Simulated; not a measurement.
# CaNiN: parallel and opposed starts

Wanted: the moments of CaNiN and the energy of each order that was tried.

Calculated with an electronic-structure code; LDA with U = 3.6 eV on Ni d; plane-wave spin-polarised DFT, collinear, default PAW files, self-consistent single point.

Most raw output is cut from this account.

### 1. The structure

Symmetry: P4_2/mmc, No. 131, tetragonal system. The conventional cell has a = 3.581 Å, b = 3.581 Å, c = 7.010 Å, α = 90.00°, β = 90.00°, γ = 90.00°. Ca has 4 N at 2.51 Å nearest. Ni has 2 N at 1.79 Å nearest. N has 2 Ni at 1.79 Å and 4 Ca at 2.51 Å nearest. Farther neighbours and most contacts between anions are not listed.

### 2. Order 1, typed as ferro ++

The density is converged from the given moments; the state reached depends on that start.

All moments start parallel, the simplest order.

input.yaml

```yaml
crystal:
  lattice:
    - [3.5809, 0.0, 0.0]
    - [0.0, 3.5809, 0.0]
    - [0.0, 0.0, 7.0096]
  atoms:
    - { symbol: Ca, position: [0.0, 0.0, 0.25] }
    - { symbol: Ca, position: [0.0, 0.0, 0.75] }
    - { symbol: Ni, position: [0.5, 0.5, 0.0], spin: 2.0 }
    - { symbol: Ni, position: [0.5, 0.5, 0.5], spin: 2.0 }
    - { symbol: "N", position: [0.0, 0.5, 0.0] }
    - { symbol: "N", position: [0.5, 0.0, 0.5] }
magnetization:
  spin_polarized: true
kpoints:
  mp_grid: { grid: [8, 8, 6] }
hamiltonian:
  xc: lda
  hubbard:
    sites: [{ species: Ni, l: d, u_eff: 3.6 }]
    projectors: ortho-atomic
scf:
  occupations: { method: fermi_dirac, width: 0.1 }
checkpoint:
  write: ground.run
  compress: false
  write_wavefunctions: false
  write_every: 100000
```

Command:

```console
dft run input.yaml --threads 4 --pin off --max-ram 8192MiB --backend cpu --events-out ev --progress --plain --runs-dir out
```

It took 83 s on 4 threads of Arm Neoverse V2, shared host; peak memory 1.3 GiB; 5.4 min of CPU time.

Site moment by atom:

| atom | site moment (μB) |
| --- | --- |
| Ca1 | 0.003 |
| Ca2 | 0.003 |
| Ni3 | 0.182 |
| Ni4 | 0.182 |
| N5 | 0.058 |
| N6 | 0.058 |

The run ends ferromagnetic, with moments up to 0.182 μB.

### 3. Start 2: antiferro +−

Now an order with opposed moments, at the same cutoff and smearing.

The shells start from the occupation matrices of the lowest run so far, in the hope that the orders share one orbital state.

input.yaml

```yaml
crystal:
  lattice:
    - [3.5809, 0.0, 0.0]
    - [0.0, 3.5809, 0.0]
    - [0.0, 0.0, 7.0096]
  atoms:
    - { symbol: Ca, position: [0.0, 0.0, 0.25] }
    - { symbol: Ca, position: [0.0, 0.0, 0.75] }
    - { symbol: Ni, position: [0.5, 0.5, 0.0], spin: 2.0 }
    - { symbol: Ni, position: [0.5, 0.5, 0.5], spin: -2.0 }
    - { symbol: "N", position: [0.0, 0.5, 0.0] }
    - { symbol: "N", position: [0.5, 0.0, 0.5] }
magnetization:
  spin_polarized: true
kpoints:
  mp_grid: { grid: [8, 8, 6] }
hamiltonian:
  xc: lda
  hubbard:
    occupation_matrices:
      a2_more:
        matrix:
          - [0.9354, 0.0, 0.0, 0.0701, 0.0]
          - [0.0, 0.912, 0.0, 0.0, 0.0]
          - [0.0, 0.0, 0.9751, 0.0, 0.0]
          - [0.0701, 0.0, 0.0, 0.8543, 0.0]
          - [0.0, 0.0, 0.0, 0.0, 0.8716]
      a2_less:
        matrix:
          - [0.9293, 0.0, 0.0, 0.0752, 0.0]
          - [0.0, 0.8012, 0.0, 0.0, 0.0]
          - [0.0, 0.0, 0.9727, 0.0, 0.0]
          - [0.0752, 0.0, 0.0, 0.8443, 0.0]
          - [0.0, 0.0, 0.0, 0.0, 0.8275]
      a3_more:
        matrix:
          - [0.9354, 0.0, 0.0, -0.0701, 0.0]
          - [0.0, 0.9751, 0.0, 0.0, 0.0]
          - [0.0, 0.0, 0.912, 0.0, 0.0]
          - [-0.0701, 0.0, 0.0, 0.8543, 0.0]
          - [0.0, 0.0, 0.0, 0.0, 0.8716]
      a3_less:
        matrix:
          - [0.9293, 0.0, 0.0, -0.0752, 0.0]
          - [0.0, 0.9727, 0.0, 0.0, 0.0]
          - [0.0, 0.0, 0.8012, 0.0, 0.0]
          - [-0.0752, 0.0, 0.0, 0.8443, 0.0]
          - [0.0, 0.0, 0.0, 0.0, 0.8275]
    sites:
      - { site: 2, l: d, u_eff: 3.6, starting_ns: [{ spin: up, occupation_matrix: a2_more }, { spin: down, occupation_matrix: a2_less }] }
      - { site: 3, l: d, u_eff: 3.6, starting_ns: [{ spin: up, occupation_matrix: a3_less }, { spin: down, occupation_matrix: a3_more }] }
    projectors: ortho-atomic
scf:
  occupations: { method: fermi_dirac, width: 0.1 }
  lower_state_search: "off"
checkpoint:
  write: ground.run
  compress: false
  write_wavefunctions: false
  write_every: 100000
```

The job ended after 16 s (4 threads; peak memory 0.84 GiB; 61 s of CPU time).

Site moment by atom:

| atom | site moment (μB) |
| --- | --- |
| Ca1 | 0.000 |
| Ca2 | 0.000 |
| Ni3 | 0.176 |
| Ni4 | -0.176 |
| N5 | 0.056 |
| N6 | -0.056 |

The run ends antiferromagnetic, with moments up to 0.176 μB, 0.143 meV an atom above the first run in free energy.

### 4. Run 3 (antiferro q=(1/2,1/2,0) +−−+)

Wavevectors q are in fractions of the reciprocal vectors of the first cell as typed.

The shells start from the occupation matrices of the lowest run so far, in the hope that the orders share one orbital state.

The cell is doubled to 12 atoms to hold this order.

Edit input.yaml of step 3 so:

```diff
@@ -2,4 +2,4 @@
   lattice:
-    - [3.5809, 0.0, 0.0]
-    - [0.0, 3.5809, 0.0]
+    - [7.1618, 0.0, 0.0]
+    - [3.5809, 3.5809, 0.0]
     - [0.0, 0.0, 7.0096]
@@ -7,7 +7,13 @@
     - { symbol: Ca, position: [0.0, 0.0, 0.25] }
+    - { symbol: Ca, position: [0.5, 0.0, 0.25] }
     - { symbol: Ca, position: [0.0, 0.0, 0.75] }
-    - { symbol: Ni, position: [0.5, 0.5, 0.0], spin: 2.0 }
-    - { symbol: Ni, position: [0.5, 0.5, 0.5], spin: -2.0 }
-    - { symbol: "N", position: [0.0, 0.5, 0.0] }
-    - { symbol: "N", position: [0.5, 0.0, 0.5] }
+    - { symbol: Ca, position: [0.5, 0.0, 0.75] }
+    - { symbol: Ni, position: [0.0, 0.5, 0.0], spin: 2.0 }
+    - { symbol: Ni, position: [0.5, 0.5, 0.0], spin: -2.0 }
+    - { symbol: Ni, position: [0.0, 0.5, 0.5], spin: -2.0 }
+    - { symbol: Ni, position: [0.5, 0.5, 0.5], spin: 2.0 }
+    - { symbol: "N", position: [0.75, 0.5, 0.0] }
+    - { symbol: "N", position: [0.25, 0.5, 0.0] }
+    - { symbol: "N", position: [0.25, 0.0, 0.5] }
+    - { symbol: "N", position: [0.75, 0.0, 0.5] }
 magnetization:
@@ -15,3 +21,3 @@
 kpoints:
-  mp_grid: { grid: [8, 8, 6] }
+  mp_grid: { grid: [4, 8, 6] }
 hamiltonian:
@@ -49,4 +55,6 @@
     sites:
-      - { site: 2, l: d, u_eff: 3.6, starting_ns: [{ spin: up, occupation_matrix: a2_more }, { spin: down, occupation_matrix: a2_less }] }
-      - { site: 3, l: d, u_eff: 3.6, starting_ns: [{ spin: up, occupation_matrix: a3_less }, { spin: down, occupation_matrix: a3_more }] }
+      - { site: 4, l: d, u_eff: 3.6, starting_ns: [{ spin: up, occupation_matrix: a2_more }, { spin: down, occupation_matrix: a2_less }] }
+      - { site: 5, l: d, u_eff: 3.6, starting_ns: [{ spin: up, occupation_matrix: a2_less }, { spin: down, occupation_matrix: a2_more }] }
+      - { site: 6, l: d, u_eff: 3.6, starting_ns: [{ spin: up, occupation_matrix: a3_less }, { spin: down, occupation_matrix: a3_more }] }
+      - { site: 7, l: d, u_eff: 3.6, starting_ns: [{ spin: up, occupation_matrix: a3_more }, { spin: down, occupation_matrix: a3_less }] }
     projectors: ortho-atomic
```

Elapsed: 15 s, on 4 threads; peak memory 1.3 GiB; 57 s of CPU time.

The site moment vanishes on all atoms.

The run ends non-magnetic by the rule used here (no moment over 0.15 μB; the largest is 0.000), 0.490 meV an atom above the first run in free energy.

### 5. Run 4 (antiferro q=(0,0,1/2) +−+−)

The shells start from the occupation matrices of the lowest run so far, in the hope that the orders share one orbital state.

This order needs a doubled cell of 12 atoms.

This run holds the same structure in another cell (a 7.162 → 3.581 Å, b 5.064 → 3.581 Å, c 7.010 → 14.019 Å, γ 45.0 → 90.0°).

input.yaml

```yaml
crystal:
  lattice:
    - [3.5809, 0.0, 0.0]
    - [0.0, 3.5809, 0.0]
    - [0.0, 0.0, 14.0192]
  atoms:
    - { symbol: Ca, position: [0.0, 0.0, 0.125] }
    - { symbol: Ca, position: [0.0, 0.0, 0.625] }
    - { symbol: Ca, position: [0.0, 0.0, 0.375] }
    - { symbol: Ca, position: [0.0, 0.0, 0.875] }
    - { symbol: Ni, position: [0.5, 0.5, 0.0], spin: 2.0 }
    - { symbol: Ni, position: [0.5, 0.5, 0.5], spin: -2.0 }
    - { symbol: Ni, position: [0.5, 0.5, 0.25], spin: 2.0 }
    - { symbol: Ni, position: [0.5, 0.5, 0.75], spin: -2.0 }
    - { symbol: "N", position: [0.0, 0.5, 0.0] }
    - { symbol: "N", position: [0.0, 0.5, 0.5] }
    - { symbol: "N", position: [0.5, 0.0, 0.25] }
    - { symbol: "N", position: [0.5, 0.0, 0.75] }
magnetization:
  spin_polarized: true
kpoints:
  mp_grid: { grid: [8, 8, 3] }
hamiltonian:
  xc: lda
  hubbard:
    occupation_matrices:
      a2_more:
        matrix:
          - [0.9354, 0.0, 0.0, 0.0701, 0.0]
          - [0.0, 0.912, 0.0, 0.0, 0.0]
          - [0.0, 0.0, 0.9751, 0.0, 0.0]
          - [0.0701, 0.0, 0.0, 0.8543, 0.0]
          - [0.0, 0.0, 0.0, 0.0, 0.8716]
      a2_less:
        matrix:
          - [0.9293, 0.0, 0.0, 0.0752, 0.0]
          - [0.0, 0.8012, 0.0, 0.0, 0.0]
          - [0.0, 0.0, 0.9727, 0.0, 0.0]
          - [0.0752, 0.0, 0.0, 0.8443, 0.0]
          - [0.0, 0.0, 0.0, 0.0, 0.8275]
      a3_more:
        matrix:
          - [0.9354, 0.0, 0.0, -0.0701, 0.0]
          - [0.0, 0.9751, 0.0, 0.0, 0.0]
          - [0.0, 0.0, 0.912, 0.0, 0.0]
          - [-0.0701, 0.0, 0.0, 0.8543, 0.0]
          - [0.0, 0.0, 0.0, 0.0, 0.8716]
      a3_less:
        matrix:
          - [0.9293, 0.0, 0.0, -0.0752, 0.0]
          - [0.0, 0.9727, 0.0, 0.0, 0.0]
          - [0.0, 0.0, 0.8012, 0.0, 0.0]
          - [-0.0752, 0.0, 0.0, 0.8443, 0.0]
          - [0.0, 0.0, 0.0, 0.0, 0.8275]
    sites:
      - { site: 4, l: d, u_eff: 3.6, starting_ns: [{ spin: up, occupation_matrix: a2_more }, { spin: down, occupation_matrix: a2_less }] }
      - { site: 5, l: d, u_eff: 3.6, starting_ns: [{ spin: up, occupation_matrix: a2_less }, { spin: down, occupation_matrix: a2_more }] }
      - { site: 6, l: d, u_eff: 3.6, starting_ns: [{ spin: up, occupation_matrix: a3_more }, { spin: down, occupation_matrix: a3_less }] }
      - { site: 7, l: d, u_eff: 3.6, starting_ns: [{ spin: up, occupation_matrix: a3_less }, { spin: down, occupation_matrix: a3_more }] }
    projectors: ortho-atomic
scf:
  occupations: { method: fermi_dirac, width: 0.1 }
  lower_state_search: "off"
checkpoint:
  write: ground.run
  compress: false
  write_wavefunctions: false
  write_every: 100000
```

Run time: 24 s. Hardware: 4 threads; peak memory 0.99 GiB.

The run ends antiferromagnetic, with moments up to 0.184 μB.

### 6. Run 5 (antiferro q=(0,1/2,1/2) +−+−)

The shells start from the occupation matrices of the lowest run so far, in the hope that the orders share one orbital state.

This order needs a doubled cell of 12 atoms.

This run holds the same structure in another cell (b 3.581 → 7.162 Å, c 14.019 → 7.871 Å, α 90.0 → 62.9°).

input.yaml, the sections that differ from step 5:

```yaml
crystal:
  lattice:
    - [3.5809, 0.0, 0.0]
    - [0.0, 7.1618, 0.0]
    - [0.0, 3.5809, 7.0096]
  atoms:
    - { symbol: Ca, position: [0.0, 0.875, 0.25] }
    - { symbol: Ca, position: [0.0, 0.375, 0.25] }
    - { symbol: Ca, position: [0.0, 0.625, 0.75] }
    - { symbol: Ca, position: [0.0, 0.125, 0.75] }
    - { symbol: Ni, position: [0.5, 0.25, 0.0], spin: 2.0 }
    - { symbol: Ni, position: [0.5, 0.75, 0.0], spin: -2.0 }
    - { symbol: Ni, position: [0.5, 0.0, 0.5], spin: 2.0 }
    - { symbol: Ni, position: [0.5, 0.5, 0.5], spin: -2.0 }
    - { symbol: "N", position: [0.0, 0.25, 0.0] }
    - { symbol: "N", position: [0.0, 0.75, 0.0] }
    - { symbol: "N", position: [0.5, 0.75, 0.5] }
    - { symbol: "N", position: [0.5, 0.25, 0.5] }
kpoints:
  mp_grid: { grid: [8, 5, 5] }
# magnetization, hamiltonian, scf, checkpoint: as in step 5
```

Run time: 37 s. Hardware: 4 threads; peak memory 1.2 GiB.

The run ends antiferromagnetic, with moments up to 0.223 μB; some typed moments fell under 0.15 μB, 0.492 meV an atom below the first run in free energy.

### 7. Run 6 (ferro ++)

The same order again, its shells started from the orbital state of the lowest run.

input.yaml

```yaml
crystal:
  lattice:
    - [3.5809, 0.0, 0.0]
    - [0.0, 3.5809, 0.0]
    - [0.0, 0.0, 7.0096]
  atoms:
    - { symbol: Ca, position: [0.0, 0.0, 0.25] }
    - { symbol: Ca, position: [0.0, 0.0, 0.75] }
    - { symbol: Ni, position: [0.5, 0.5, 0.0], spin: 2.0 }
    - { symbol: Ni, position: [0.5, 0.5, 0.5], spin: 2.0 }
    - { symbol: "N", position: [0.0, 0.5, 0.0] }
    - { symbol: "N", position: [0.5, 0.0, 0.5] }
magnetization:
  spin_polarized: true
kpoints:
  mp_grid: { grid: [8, 8, 6] }
hamiltonian:
  xc: lda
  hubbard:
    occupation_matrices:
      a2_more:
        matrix:
          - [0.9352, 0.0, 0.0, 0.0704, 0.0]
          - [0.0, 0.916, 0.0, 0.0, 0.0]
          - [0.0, 0.0, 0.975, 0.0, 0.0]
          - [0.0704, 0.0, 0.0, 0.8541, 0.0]
          - [0.0, 0.0, 0.0, 0.0, 0.8874]
      a2_less:
        matrix:
          - [0.9299, 0.0, 0.0, 0.0747, 0.0]
          - [0.0, 0.7965, 0.0, 0.0, 0.0]
          - [0.0, 0.0, 0.9726, 0.0, 0.0]
          - [0.0747, 0.0, 0.0, 0.8447, 0.0]
          - [0.0, 0.0, 0.0, 0.0, 0.8114]
      a3_more:
        matrix:
          - [0.9326, 0.0, 0.0, -0.0725, 0.0]
          - [0.0, 0.9739, 0.0, 0.0, 0.0]
          - [0.0, 0.0, 0.8544, 0.0, 0.0]
          - [-0.0725, 0.0, 0.0, 0.8491, 0.0]
          - [0.0, 0.0, 0.0, 0.0, 0.8533]
      a3_less:
        matrix:
          - [0.9326, 0.0, 0.0, -0.0725, 0.0]
          - [0.0, 0.9739, 0.0, 0.0, 0.0]
          - [0.0, 0.0, 0.8544, 0.0, 0.0]
          - [-0.0725, 0.0, 0.0, 0.8491, 0.0]
          - [0.0, 0.0, 0.0, 0.0, 0.8533]
    sites:
      - { site: 2, l: d, u_eff: 3.6, starting_ns: [{ spin: up, occupation_matrix: a2_more }, { spin: down, occupation_matrix: a2_less }] }
      - { site: 3, l: d, u_eff: 3.6, starting_ns: [{ spin: up, occupation_matrix: a3_more }, { spin: down, occupation_matrix: a3_less }] }
    projectors: ortho-atomic
scf:
  occupations: { method: fermi_dirac, width: 0.1 }
  lower_state_search: "off"
checkpoint:
  write: ground.run
  compress: false
  write_wavefunctions: false
  write_every: 100000
```

Elapsed: 21 s, on 4 threads; peak memory 0.83 GiB; 81 s of CPU time.

The run ends ferromagnetic, with moments up to 0.182 μB.

It ends on the same state as the earlier run of this order.

### 8. Run 7 (antiferro q=(0,0,1/2) +−+−)

The same order again, its shells started from the orbital state of the lowest run.

Edit input.yaml of step 7 so:

```diff
@@ -4,10 +4,16 @@
     - [0.0, 3.5809, 0.0]
-    - [0.0, 0.0, 7.0096]
+    - [0.0, 0.0, 14.0192]
   atoms:
-    - { symbol: Ca, position: [0.0, 0.0, 0.25] }
-    - { symbol: Ca, position: [0.0, 0.0, 0.75] }
+    - { symbol: Ca, position: [0.0, 0.0, 0.125] }
+    - { symbol: Ca, position: [0.0, 0.0, 0.625] }
+    - { symbol: Ca, position: [0.0, 0.0, 0.375] }
+    - { symbol: Ca, position: [0.0, 0.0, 0.875] }
     - { symbol: Ni, position: [0.5, 0.5, 0.0], spin: 2.0 }
-    - { symbol: Ni, position: [0.5, 0.5, 0.5], spin: 2.0 }
+    - { symbol: Ni, position: [0.5, 0.5, 0.5], spin: -2.0 }
+    - { symbol: Ni, position: [0.5, 0.5, 0.25], spin: 2.0 }
+    - { symbol: Ni, position: [0.5, 0.5, 0.75], spin: -2.0 }
     - { symbol: "N", position: [0.0, 0.5, 0.0] }
-    - { symbol: "N", position: [0.5, 0.0, 0.5] }
+    - { symbol: "N", position: [0.0, 0.5, 0.5] }
+    - { symbol: "N", position: [0.5, 0.0, 0.25] }
+    - { symbol: "N", position: [0.5, 0.0, 0.75] }
 magnetization:
@@ -15,3 +21,3 @@
 kpoints:
-  mp_grid: { grid: [8, 8, 6] }
+  mp_grid: { grid: [8, 8, 3] }
 hamiltonian:
@@ -49,4 +55,6 @@
     sites:
-      - { site: 2, l: d, u_eff: 3.6, starting_ns: [{ spin: up, occupation_matrix: a2_more }, { spin: down, occupation_matrix: a2_less }] }
-      - { site: 3, l: d, u_eff: 3.6, starting_ns: [{ spin: up, occupation_matrix: a3_more }, { spin: down, occupation_matrix: a3_less }] }
+      - { site: 4, l: d, u_eff: 3.6, starting_ns: [{ spin: up, occupation_matrix: a2_more }, { spin: down, occupation_matrix: a2_less }] }
+      - { site: 5, l: d, u_eff: 3.6, starting_ns: [{ spin: up, occupation_matrix: a2_less }, { spin: down, occupation_matrix: a2_more }] }
+      - { site: 6, l: d, u_eff: 3.6, starting_ns: [{ spin: up, occupation_matrix: a3_more }, { spin: down, occupation_matrix: a3_less }] }
+      - { site: 7, l: d, u_eff: 3.6, starting_ns: [{ spin: up, occupation_matrix: a3_less }, { spin: down, occupation_matrix: a3_more }] }
     projectors: ortho-atomic
```

The job ended after 41 s (4 threads; peak memory 1.3 GiB; 2.7 min of CPU time).

The run ends antiferromagnetic, with moments up to 0.184 μB.

It ends on the same state as the earlier run of this order.

(Continued in part 2 of 2.)

[Logs and program files are shortened in this print: banners, set-up blocks, solver, clock and traceback lines can be left out without a mark of their own.]

[Logs are printed without paths, hosts, clocks, repeated set-up lines and the standing remarks that a program may print on its own settings, such as how far it seeks lower states.]

[Hosts, paths, dates, database ids (printed as entryN), source tags and the programs' standing remarks are cut or masked in the printed files.]

[Where a cell is said to come from a database of computed structures, the database is the Materials Project.]
